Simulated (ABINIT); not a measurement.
Planning a run of ABINIT 10.8.3 on SnS2 (P-3m1). The input:

```
acell 3*1.0 Angstrom
rprim 
  3.645599877581 0.000000028408 0.000000000000
  -1.822799963392 3.157182091815 0.000000000000
  0.000000000000 0.000000000000 5.893400000000
ntypat 2
znucl 50 16
natom 3
typat 1 2 2
xred 
  0.000000000000 0.000000000000 0.000000000000
  0.333333333333 0.666666666667 0.252321583226
  0.666666666667 0.333333333333 0.747678416774
pp_dirpath "pseudos"
pseudos "Sn.upf, S.upf"
ecut 38
ngkpt 12 12 6
nshiftk 1
shiftk 0 0 0
kptopt 1
chksymbreak 0
iscf -2
irdden 1
istwfk *1
nband 29
nbdbuf 4
tolwfr 1e-09
nstep 60
prtvol 0
indata_prefix "in"
outdata_prefix "out"
tmpdata_prefix "tmp"
```

```sh
OMP_NUM_THREADS=1 mpirun -n 8 abinit run.abi > log
```

**Question.** How long will it take on 8 MPI ranks of Arm Neoverse V2, shared host, and how much memory?

It took 29 s; on shared hardware allow 14 s to 58 s. Peak host memory was 0.74 GiB.

[Paths, hosts, dates, memory and timing lines, banners, echoed tables and standing remarks are left out of the program output.]

[Logs are printed without paths, hosts, clocks, repeated set-up lines and the standing remarks that a program may print on its own settings, such as how far it seeks lower states.]

[Runs of the session that timed out or met a known fault of the program may be left out.]

[Hosts, paths, dates, database ids (printed as entryN), source tags and the programs' standing remarks are cut or masked in the printed files.]

[G0W0 gaps are taken among the corrected bands and points alone; a level outside them can change the order at an edge.]

[Where the unnamed code stands beside ABINIT at settings called matched, ABINIT's density can come from a denser mesh and the files from another edition; pairs whose starting gaps differed by over 0.03 eV were left out, so agreement reads better than it is.]
